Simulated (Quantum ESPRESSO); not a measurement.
# Magnetic state of Mn3O4 (Hausmannite) from several starts, part 2 of 3

Aim: find out which collinear order of Mn3O4 (Hausmannite) costs least.

Quantum ESPRESSO 7.5; PBE with U = 4 eV on Mn d (ortho-atomic projectors); plane waves with GBRV 1.5 PBE potentials, no spin-orbit coupling.

So far, absolute magnetization (μB): step 2 (start 1: ferro ++++++) 26.6.

## 3. Start 2: antiferro +−+−+−

pw.in

```
&CONTROL
  calculation = 'scf'
  prefix = 'pwscf'
  outdir = './tmp'
  pseudo_dir = './pseudo'
  disk_io = 'nowf'
  tprnfor = .true.
  tstress = .true.
/
&SYSTEM
  ibrav = 0
  celldm(1) = 8
  nat = 14
  ntyp = 3
  ecutwfc = 40
  ecutrho = 280
  nbnd = 87
  occupations = 'smearing'
  smearing = 'fd'
  degauss = 0.00367493
  nspin = 2
  starting_magnetization(1) = 0.3
  starting_magnetization(2) = -0.3
  starting_magnetization(3) = 0
/
&ELECTRONS
  conv_thr = 2.8d-08
  electron_maxstep = 150
  mixing_beta = 0.3
/
ATOMIC_SPECIES
Mn1    54.9380 mn_pbe_v1.5.uspp.F.UPF
Mn2    54.9380 mn_pbe_v1.5.uspp.F.UPF
O      15.9990 o_pbe_v1.2.uspp.F.UPF
CELL_PARAMETERS alat
  -0.6808919442792    0.6808919442792    1.1151746292948
   0.6808919442792   -0.6808919442792    1.1151746292948
   0.6808919442792    0.6808919442792   -1.1151746292948
ATOMIC_POSITIONS crystal
Mn1     0.0000000000    0.0000000000    0.0000000000
Mn2     0.7500000000    0.2500000000    0.5000000000
Mn1     0.8750000000    0.6250000000    0.2500000000
Mn2     0.3750000000    0.6250000000    0.2500000000
Mn1     0.3750000000    0.6250000000    0.7500000000
Mn2     0.3750000000    0.1250000000    0.7500000000
O       0.6061000000    0.3839000000    0.2222000000
O       0.1339000000    0.4117000000    0.2778000000
O       0.1617000000    0.3839000000    0.7778000000
O       0.1339000000    0.8561000000    0.7222000000
O       0.1439000000    0.8661000000    0.2778000000
O       0.6161000000    0.3939000000    0.7778000000
O       0.5883000000    0.8661000000    0.7222000000
O       0.6161000000    0.8383000000    0.2222000000
K_POINTS automatic
6 6 6 0 0 0
HUBBARD {ortho-atomic}
U Mn1-3d 4.0000
U Mn2-3d 4.0000
```

Started as:

```
OMP_NUM_THREADS=1 mpirun -n 8 pw.x -nk 8 -in pw.in > pw.out
```

The program printed:

```text
[banner, memory and clock lines left out]
Program PWSCF v.7.5 starts

     Message from routine setup:
     using ibrav=0 with symmetry is DISCOURAGED, use correct ibrav instead

     bravais-lattice index     =            0
     lattice parameter (alat)  =       8.0000  a.u.
     unit-cell volume          =    1058.8373 (a.u.)^3
     number of atoms/cell      =           14
     number of atomic types    =            3
     number of electrons       =       138.00
     number of Kohn-Sham states=           87
     kinetic-energy cutoff     =      40.0000  Ry
     charge density cutoff     =     280.0000  Ry
     scf convergence threshold =      2.8E-08
     mixing beta               =       0.3000
     number of iterations used =            8  plain     mixing
     Exchange-correlation= SLA  PW   PBE  PBE
                           (   1   4   3   4   0   0   0)
     Hubbard projectors: ortho-atomic
     Hubbard parameters of DFT+U (Dudarev formulation) in eV:
     U(Mn1-3d) =  4.0000
     U(Mn2-3d) =  4.0000

     Internal variables: lda_plus_u =T, lda_plus_u_kind = 0

     Internal variables: orbital_resolved =F, hub_pot_fix =F, apply_U = F

     celldm(1)=   8.000000  celldm(2)=   0.000000  celldm(3)=   0.000000
     celldm(4)=   0.000000  celldm(5)=   0.000000  celldm(6)=   0.000000

     crystal axes: (cart. coord. in units of alat)
               a(1) = (  -0.680892   0.680892   1.115175 )
               a(2) = (   0.680892  -0.680892   1.115175 )
               a(3) = (   0.680892   0.680892  -1.115175 )

     reciprocal axes: (cart. coord. in units 2 pi/alat)
               b(1) = (  0.000000  0.734331  0.448360 )
               b(2) = (  0.734331  0.000000  0.448360 )
               b(3) = (  0.734331  0.734331  0.000000 )

     PseudoPot. # 1 for Mn read from file:
     mn_pbe_v1.5.uspp.F.UPF
     Pseudo is Ultrasoft + core correction, Zval = 15.0

     PseudoPot. # 2 for Mn read from file:
     mn_pbe_v1.5.uspp.F.UPF
     Pseudo is Ultrasoft + core correction, Zval = 15.0

     PseudoPot. # 3 for O  read from file:
     o_pbe_v1.2.uspp.F.UPF
     Pseudo is Ultrasoft + core correction, Zval =  6.0

     atomic species   valence    mass     pseudopotential
     Mn1              15.00    54.93800     Mn( 1.00)
     Mn2              15.00    54.93800     Mn( 1.00)
     O                 6.00    15.99900     O ( 1.00)

     Starting magnetic structure
     atomic species   magnetization
     Mn1             0.300
     Mn2            -0.300
     O               0.000

      4 Sym. Ops. (no inversion) found

   Cartesian axes

     site n.     atom                  positions (alat units)
         1        Mn1    tau(   1) = (   0.0000000   0.0000000   0.0000000  )
         2        Mn2    tau(   2) = (   0.0000000   0.6808919   0.5575873  )
         3        Mn1    tau(   3) = (  -0.0000000   0.3404460   1.3939683  )
         4        Mn2    tau(   4) = (   0.3404460  -0.0000000   0.8363810  )
         5        Mn1    tau(   5) = (   0.6808919   0.3404460   0.2787937  )
         6        Mn2    tau(   6) = (   0.3404460   0.6808919  -0.2787937  )
         7        O      tau(   7) = (   0.0000000   0.3025884   0.8562311  )
         8        O      tau(   8) = (   0.3783036  -0.0000000   0.2986438  )
         9        O      tau(   9) = (   0.6808919   0.3783036  -0.2589435  )
        10        O      tau(  10) = (   0.9834803  -0.0000000   0.2986438  )
        11        O      tau(  11) = (   0.6808919  -0.3025884   0.8165309  )
        12        O      tau(  12) = (   0.3783036   0.6808919   0.2589435  )
        13        O      tau(  13) = (   0.6808919   0.3025884   0.8165309  )
        14        O      tau(  14) = (   0.3025884  -0.0000000   1.3741182  )

     number of k points=    46  Fermi-Dirac smearing, width (Ry)=  0.0037
                       cart. coord. in units 2pi/alat
        k(    1) = (   0.0000000   0.0000000   0.0000000), wk =   0.0046296
        k(    2) = (   0.1223885   0.1223885   0.0000000), wk =   0.0185185
        k(    3) = (   0.2447770   0.2447770   0.0000000), wk =   0.0185185
        k(    4) = (  -0.3671655  -0.3671655   0.0000000), wk =   0.0092593
        k(    5) = (   0.1223885   0.0000000   0.0747267), wk =   0.0185185
        [... 41 further k-points ...]

     Dense  grid:    83799 G-vectors     FFT dimensions: (  64,  64,  64)

     Smooth grid:    36087 G-vectors     FFT dimensions: (  48,  48,  48)

     Check: negative core charge=   -0.000048
     Generating pointlists ...
     new r_m :   0.1881 (alat units)  1.5045 (a.u.) for type    1
     new r_m :   0.1881 (alat units)  1.5045 (a.u.) for type    2
     new r_m :   0.1881 (alat units)  1.5045 (a.u.) for type    3

     Initial potential from superposition of free atoms

     starting charge     134.9995, renormalised to     138.0000

     STARTING HUBBARD OCCUPATIONS:

     =================== HUBBARD OCCUPATIONS ===================
     ------------------------ ATOM    1 ------------------------
     Tr[ns(  1)] (up, down, total) =   5.00000  0.00000  5.00000
     Atomic magnetic moment for atom   1 =   5.00000
     [... lines left out ...]
     ------------------------ ATOM    2 ------------------------
[...]
Atomic magnetic moment for atom   5 =   3.97594
     [... lines left out ...]
     ------------------------ ATOM    6 ------------------------
     Tr[ns(  6)] (up, down, total) =   0.24598  4.22192  4.46789
     Atomic magnetic moment for atom   6 =  -3.97594
     [... lines left out ...]
     Number of occupied Hubbard levels =   27.8455

     total energy              =   -1524.26147472 Ry
     estimated scf accuracy    <       6.36341943 Ry

     total magnetization       =     0.00 Bohr mag/cell
     absolute magnetization    =    25.99 Bohr mag/cell

     iteration #  2     ecut=    40.00 Ry     beta= 0.30
     Davidson diagonalization with overlap
     ethr =  4.61E-03,  avg # of iterations =  2.7

     total energy              =   -1525.42233769 Ry
     estimated scf accuracy    <       0.25884045 Ry

     total magnetization       =     0.00 Bohr mag/cell
     absolute magnetization    =    26.42 Bohr mag/cell

     [... further iterations left out ...]

     iteration # 13     ecut=    40.00 Ry     beta= 0.30
     Davidson diagonalization with overlap
     ethr =  3.04E-10,  avg # of iterations =  2.0

     negative rho (up, down):  1.279E-03 1.279E-03

     total energy              =   -1525.52578932 Ry
     estimated scf accuracy    <       0.00000006 Ry

     total magnetization       =    -0.00 Bohr mag/cell
     absolute magnetization    =    26.08 Bohr mag/cell

     iteration # 14     ecut=    40.00 Ry     beta= 0.30
     Davidson diagonalization with overlap
     ethr =  4.69E-11,  avg # of iterations =  1.4

     negative rho (up, down):  1.279E-03 1.279E-03

     Magnetic moment per site  (integrated on atomic sphere of radius R)
     atom   1 (R=0.188)  charge= 11.9314  magn=  3.9037
     atom   2 (R=0.188)  charge= 11.9314  magn= -3.9037
     atom   3 (R=0.188)  charge= 11.8389  magn=  3.3713
     atom   4 (R=0.188)  charge= 11.8389  magn= -3.3713
     atom   5 (R=0.188)  charge= 11.8389  magn=  3.3713
     atom   6 (R=0.188)  charge= 11.8389  magn= -3.3713
     atom   7 (R=0.188)  charge=  5.3652  magn=  0.0652
     atom   8 (R=0.188)  charge=  5.3652  magn= -0.0652
     atom   9 (R=0.188)  charge=  5.3652  magn=  0.0652
     atom  10 (R=0.188)  charge=  5.3652  magn= -0.0652
     atom  11 (R=0.188)  charge=  5.3683  magn=  0.0789
     atom  12 (R=0.188)  charge=  5.3683  magn= -0.0789
     atom  13 (R=0.188)  charge=  5.3683  magn=  0.0789
     atom  14 (R=0.188)  charge=  5.3683  magn= -0.0789

     End of self-consistent calculation

     =================== HUBBARD OCCUPATIONS ===================
     ------------------------ ATOM    1 ------------------------
     Tr[ns(  1)] (up, down, total) =   4.92562  0.27258  5.19820
     Atomic magnetic moment for atom   1 =   4.65303
     [... lines left out ...]
     ------------------------ ATOM    2 ------------------------
     Tr[ns(  2)] (up, down, total) =   0.27258  4.92562  5.19820
     Atomic magnetic moment for atom   2 =  -4.65303
     [... lines left out ...]
     ------------------------ ATOM    3 ------------------------
     Tr[ns(  3)] (up, down, total) =   4.47904  0.58287  5.06192
     Atomic magnetic moment for atom   3 =   3.89617
     [... lines left out ...]
     ------------------------ ATOM    4 ------------------------
     Tr[ns(  4)] (up, down, total) =   0.58286  4.47904  5.06190
     Atomic magnetic moment for atom   4 =  -3.89617
     [... lines left out ...]
     ------------------------ ATOM    5 ------------------------
     Tr[ns(  5)] (up, down, total) =   4.47904  0.58287  5.06192
     Atomic magnetic moment for atom   5 =   3.89617
     [... lines left out ...]
     ------------------------ ATOM    6 ------------------------
     Tr[ns(  6)] (up, down, total) =   0.58286  4.47904  5.06190
     Atomic magnetic moment for atom   6 =  -3.89617
     [... lines left out ...]
     Number of occupied Hubbard levels =   30.6440

     [... lines left out ...]
     the Fermi energy is    10.6537 ev

!    total energy              =   -1525.52578950 Ry
     estimated scf accuracy    <       0.00000003 Ry
     smearing contrib. (-TS)   =      -0.00000004 Ry
     internal energy E=F+TS    =   -1525.52578946 Ry

     The total energy is F=E-TS. E is the sum of the following terms:
     one-electron contribution =    -813.36427551 Ry
     hartree contribution      =     471.62901560 Ry
     xc contribution           =    -218.96320665 Ry
     ewald contribution        =    -965.36995574 Ry
     Hubbard energy            =       0.54263283 Ry

     total magnetization       =     0.00 Bohr mag/cell
     absolute magnetization    =    26.08 Bohr mag/cell

     convergence has been achieved in  14 iterations

     negative rho (up, down):  1.279E-03 1.279E-03

     Forces acting on atoms (cartesian axes, Ry/au):

     atom    1 type  1   force =    -0.00000000   -0.00000000   -0.00012901
     atom    2 type  2   force =     0.00000000    0.00000000   -0.00013679
     atom    3 type  1   force =    -0.00000000   -0.00612114    0.00180628
     atom    4 type  2   force =     0.00612296    0.00000000    0.00180555
     atom    5 type  1   force =     0.00000000    0.00612114    0.00180628
     atom    6 type  2   force =    -0.00612296    0.00000000    0.00180555
     atom    7 type  3   force =    -0.00000000    0.01367665   -0.00232664
     atom    8 type  3   force =    -0.01367995   -0.00000000   -0.00232510
     atom    9 type  3   force =     0.00000000   -0.01367665   -0.00232664
     atom   10 type  3   force =     0.01367995    0.00000000   -0.00232510
     atom   11 type  3   force =    -0.00000000   -0.01037331    0.00058728
     atom   12 type  3   force =    -0.01037766    0.00000000    0.00058553
     atom   13 type  3   force =     0.00000000    0.01037331    0.00058728
     atom   14 type  3   force =     0.01037766   -0.00000000    0.00058553

     Total force =     0.036946     Total SCF correction =     0.000105

     Computing stress (Cartesian axis) and pressure

     negative rho (up, down):  1.279E-03 1.279E-03
          total   stress  (Ry/bohr**3)                   (kbar)     P=       95.95
   0.00070476   0.00000000  -0.00000000          103.67        0.00       -0.00
   0.00000000   0.00070473   0.00000000            0.00      103.67        0.00
   0.00000000   0.00000000   0.00054725            0.00        0.00       80.50
```

It took 5.5 min on 8 MPI ranks of Intel Xeon at 2.70GHz, shared host; peak memory 2.4 GiB.

Spin moment in the atom's sphere by atom:

| atom | spin moment in the atom's sphere (μB) |
| --- | --- |
| Mn1 | 3.90 |
| Mn2 | -3.90 |
| Mn3 | 3.37 |
| Mn4 | -3.37 |
| Mn5 | 3.37 |
| Mn6 | -3.37 |
| O7 | 0.07 |
| O8 | -0.07 |
| O9 | 0.07 |
| O10 | -0.07 |
| O11 | 0.08 |
| O12 | -0.08 |
| O13 | 0.08 |
| O14 | -0.08 |

Read from the output:

```
smearing term TS       : 5.23e-7 eV
pressure               : 9.595 GPa
magnetization          : 0 μB
absolute magnetization : 26.08 μB
final state            : antiferromagnetic
```

## 4. Run 3, typed as antiferro +++−−−

pw.in: that of step 3 with these lines changed.

```diff
@@ -40,6 +40,6 @@
 Mn1     0.0000000000    0.0000000000    0.0000000000
-Mn2     0.7500000000    0.2500000000    0.5000000000
+Mn1     0.7500000000    0.2500000000    0.5000000000
 Mn1     0.8750000000    0.6250000000    0.2500000000
 Mn2     0.3750000000    0.6250000000    0.2500000000
-Mn1     0.3750000000    0.6250000000    0.7500000000
+Mn2     0.3750000000    0.6250000000    0.7500000000
 Mn2     0.3750000000    0.1250000000    0.7500000000
```

The program printed:

```text
     [... lines left out ...]
Program PWSCF v.7.5 starts
     [... lines left out ...]
     number of atoms/cell      =           14
     [... lines left out ...]
     number of electrons       =       138.00
     number of Kohn-Sham states=           87
     kinetic-energy cutoff     =      40.0000  Ry
     charge density cutoff     =     280.0000  Ry
     scf convergence threshold =      2.8E-08
     [... lines left out ...]
      4 Sym. Ops., with inversion, found ( 2 have fractional translation)
     [... lines left out ...]
     number of k points=    68  Fermi-Dirac smearing, width (Ry)=  0.0037
     [... lines left out ...]
     iteration # 15     ecut=    40.00 Ry     beta= 0.30
     [... lines left out ...]
     Magnetic moment per site  (integrated on atomic sphere of radius R)
     atom   1 (R=0.188)  charge= 11.9365  magn=  3.9024
     atom   2 (R=0.188)  charge= 11.9365  magn=  3.9024
     atom   3 (R=0.188)  charge= 11.8431  magn=  3.4042
     atom   4 (R=0.188)  charge= 11.8357  magn= -3.3287
     atom   5 (R=0.188)  charge= 11.8379  magn= -3.3209
     atom   6 (R=0.188)  charge= 11.8357  magn= -3.3287
     atom   7 (R=0.188)  charge=  5.3662  magn=  0.0884
     atom   8 (R=0.188)  charge=  5.3657  magn= -0.0203
     atom   9 (R=0.188)  charge=  5.3664  magn=  0.0137
     atom  10 (R=0.188)  charge=  5.3657  magn= -0.0203
     atom  11 (R=0.188)  charge=  5.3662  magn=  0.0884
     atom  12 (R=0.188)  charge=  5.3657  magn= -0.0203
     atom  13 (R=0.188)  charge=  5.3664  magn=  0.0137
     atom  14 (R=0.188)  charge=  5.3657  magn= -0.0203
     [... lines left out ...]
     Tr[ns(  1)] (up, down, total) =   4.93082  0.27712  5.20794
     [... lines left out ...]
     Tr[ns(  2)] (up, down, total) =   4.93082  0.27712  5.20794
     [... lines left out ...]
     Tr[ns(  3)] (up, down, total) =   4.50226  0.56455  5.06681
     [... lines left out ...]
     Tr[ns(  4)] (up, down, total) =   0.60989  4.45456  5.06445
     [... lines left out ...]
     Tr[ns(  5)] (up, down, total) =   0.61805  4.45556  5.07362
     [... lines left out ...]
     Tr[ns(  6)] (up, down, total) =   0.60989  4.45456  5.06445
     [... lines left out ...]
     the Fermi energy is    10.6539 ev
!    total energy              =   -1525.52972713 Ry
     estimated scf accuracy    <       0.00000001 Ry
     smearing contrib. (-TS)   =      -0.00000002 Ry
     [... lines left out ...]
     total magnetization       =     2.00 Bohr mag/cell
     absolute magnetization    =    25.99 Bohr mag/cell
     convergence has been achieved in  15 iterations
     [... lines left out ...]
     Total force =     0.030874     Total SCF correction =     0.000191
     [... lines left out ...]
          total   stress  (Ry/bohr**3)                   (kbar)     P=       91.01
     [... lines left out ...]
```

Run time: 7.9 min. Hardware: 8 MPI ranks; peak memory 2.7 GiB; 63 min of CPU time.

Spin moment in the atom's sphere by atom:

| atom | spin moment in the atom's sphere (μB) |
| --- | --- |
| Mn1 | 3.90 |
| Mn2 | 3.90 |
| Mn3 | 3.40 |
| Mn4 | -3.33 |
| Mn5 | -3.32 |
| Mn6 | -3.33 |
| O7 | 0.09 |
| O8 | -0.02 |
| O9 | 0.01 |
| O10 | -0.02 |
| O11 | 0.09 |
| O12 | -0.02 |
| O13 | 0.01 |
| O14 | -0.02 |

Read from the output:

- smearing term TS: 2.96e-7 eV
- pressure: 9.101 GPa
- magnetization: 2 μB
- absolute magnetization: 25.99 μB
- final state: ferrimagnetic

## 5. Run 4, typed as antiferro +−++−−

pw.in: that of step 4 with these lines changed.

```diff
@@ -40,5 +40,5 @@
 Mn1     0.0000000000    0.0000000000    0.0000000000
-Mn1     0.7500000000    0.2500000000    0.5000000000
+Mn2     0.7500000000    0.2500000000    0.5000000000
 Mn1     0.8750000000    0.6250000000    0.2500000000
-Mn2     0.3750000000    0.6250000000    0.2500000000
+Mn1     0.3750000000    0.6250000000    0.2500000000
 Mn2     0.3750000000    0.6250000000    0.7500000000
```

The program printed:

```text
     [... lines left out ...]
Program PWSCF v.7.5 starts
     [... lines left out ...]
     number of atoms/cell      =           14
     [... lines left out ...]
     number of electrons       =       138.00
     number of Kohn-Sham states=           87
     kinetic-energy cutoff     =      40.0000  Ry
     charge density cutoff     =     280.0000  Ry
     scf convergence threshold =      2.8E-08
     [... lines left out ...]
      2 Sym. Ops. (no inversion) found
     [... lines left out ...]
     number of k points=    68  Fermi-Dirac smearing, width (Ry)=  0.0037
     [... lines left out ...]
     iteration # 15     ecut=    40.00 Ry     beta= 0.30
     [... lines left out ...]
     Magnetic moment per site  (integrated on atomic sphere of radius R)
     atom   1 (R=0.188)  charge= 11.9313  magn=  3.9039
     atom   2 (R=0.188)  charge= 11.9313  magn= -3.9039
     atom   3 (R=0.188)  charge= 11.8408  magn=  3.3640
     atom   4 (R=0.188)  charge= 11.8408  magn=  3.3640
     atom   5 (R=0.188)  charge= 11.8408  magn= -3.3640
     atom   6 (R=0.188)  charge= 11.8408  magn= -3.3640
     atom   7 (R=0.188)  charge=  5.3656  magn=  0.0330
     atom   8 (R=0.188)  charge=  5.3663  magn=  0.0432
     atom   9 (R=0.188)  charge=  5.3663  magn= -0.0432
     atom  10 (R=0.188)  charge=  5.3656  magn= -0.0330
     atom  11 (R=0.188)  charge=  5.3663  magn=  0.0432
     atom  12 (R=0.188)  charge=  5.3663  magn= -0.0432
     atom  13 (R=0.188)  charge=  5.3656  magn= -0.0330
     atom  14 (R=0.188)  charge=  5.3656  magn=  0.0330
     [... lines left out ...]
     Tr[ns(  1)] (up, down, total) =   4.92574  0.27231  5.19806
     [... lines left out ...]
     Tr[ns(  2)] (up, down, total) =   0.27231  4.92574  5.19806
     [... lines left out ...]
     Tr[ns(  3)] (up, down, total) =   4.48004  0.59053  5.07057
     [... lines left out ...]
     Tr[ns(  4)] (up, down, total) =   4.48004  0.59053  5.07057
     [... lines left out ...]
     Tr[ns(  5)] (up, down, total) =   0.59053  4.48004  5.07057
     [... lines left out ...]
     Tr[ns(  6)] (up, down, total) =   0.59053  4.48004  5.07057
     [... lines left out ...]
     the Fermi energy is    10.7152 ev
!    total energy              =   -1525.53448832 Ry
     estimated scf accuracy    <       0.00000001 Ry
     smearing contrib. (-TS)   =      -0.00000002 Ry
     [... lines left out ...]
     total magnetization       =    -0.00 Bohr mag/cell
     absolute magnetization    =    26.12 Bohr mag/cell
     convergence has been achieved in  15 iterations
     [... lines left out ...]
     Total force =     0.034918     Total SCF correction =     0.000064
     [... lines left out ...]
          total   stress  (Ry/bohr**3)                   (kbar)     P=       93.01
     [... lines left out ...]
```

Wall time 7.3 min (8 MPI ranks); peak memory 2.7 GiB.

This step gave:

| Item | Value |
| --- | --- |
| smearing term TS | 2.63e-7 eV |
| pressure | 9.301 GPa |
| magnetization | 0 μB |
| absolute magnetization | 26.12 μB |
| final state | antiferromagnetic |
| largest moment | 3.904 μB |

(Continued in part 3 of 3.)

[Logs and program files are shortened in this print: banners, set-up blocks, solver, clock and traceback lines can be left out without a mark of their own.]

[Logs are printed without paths, hosts, clocks, repeated set-up lines and the standing remarks that a program may print on its own settings, such as how far it seeks lower states.]

[Hosts, paths, dates, database ids (printed as entryN), source tags and the programs' standing remarks are cut or masked in the printed files.]

[Where a cell is said to come from a database of computed structures, the database is the Materials Project.]
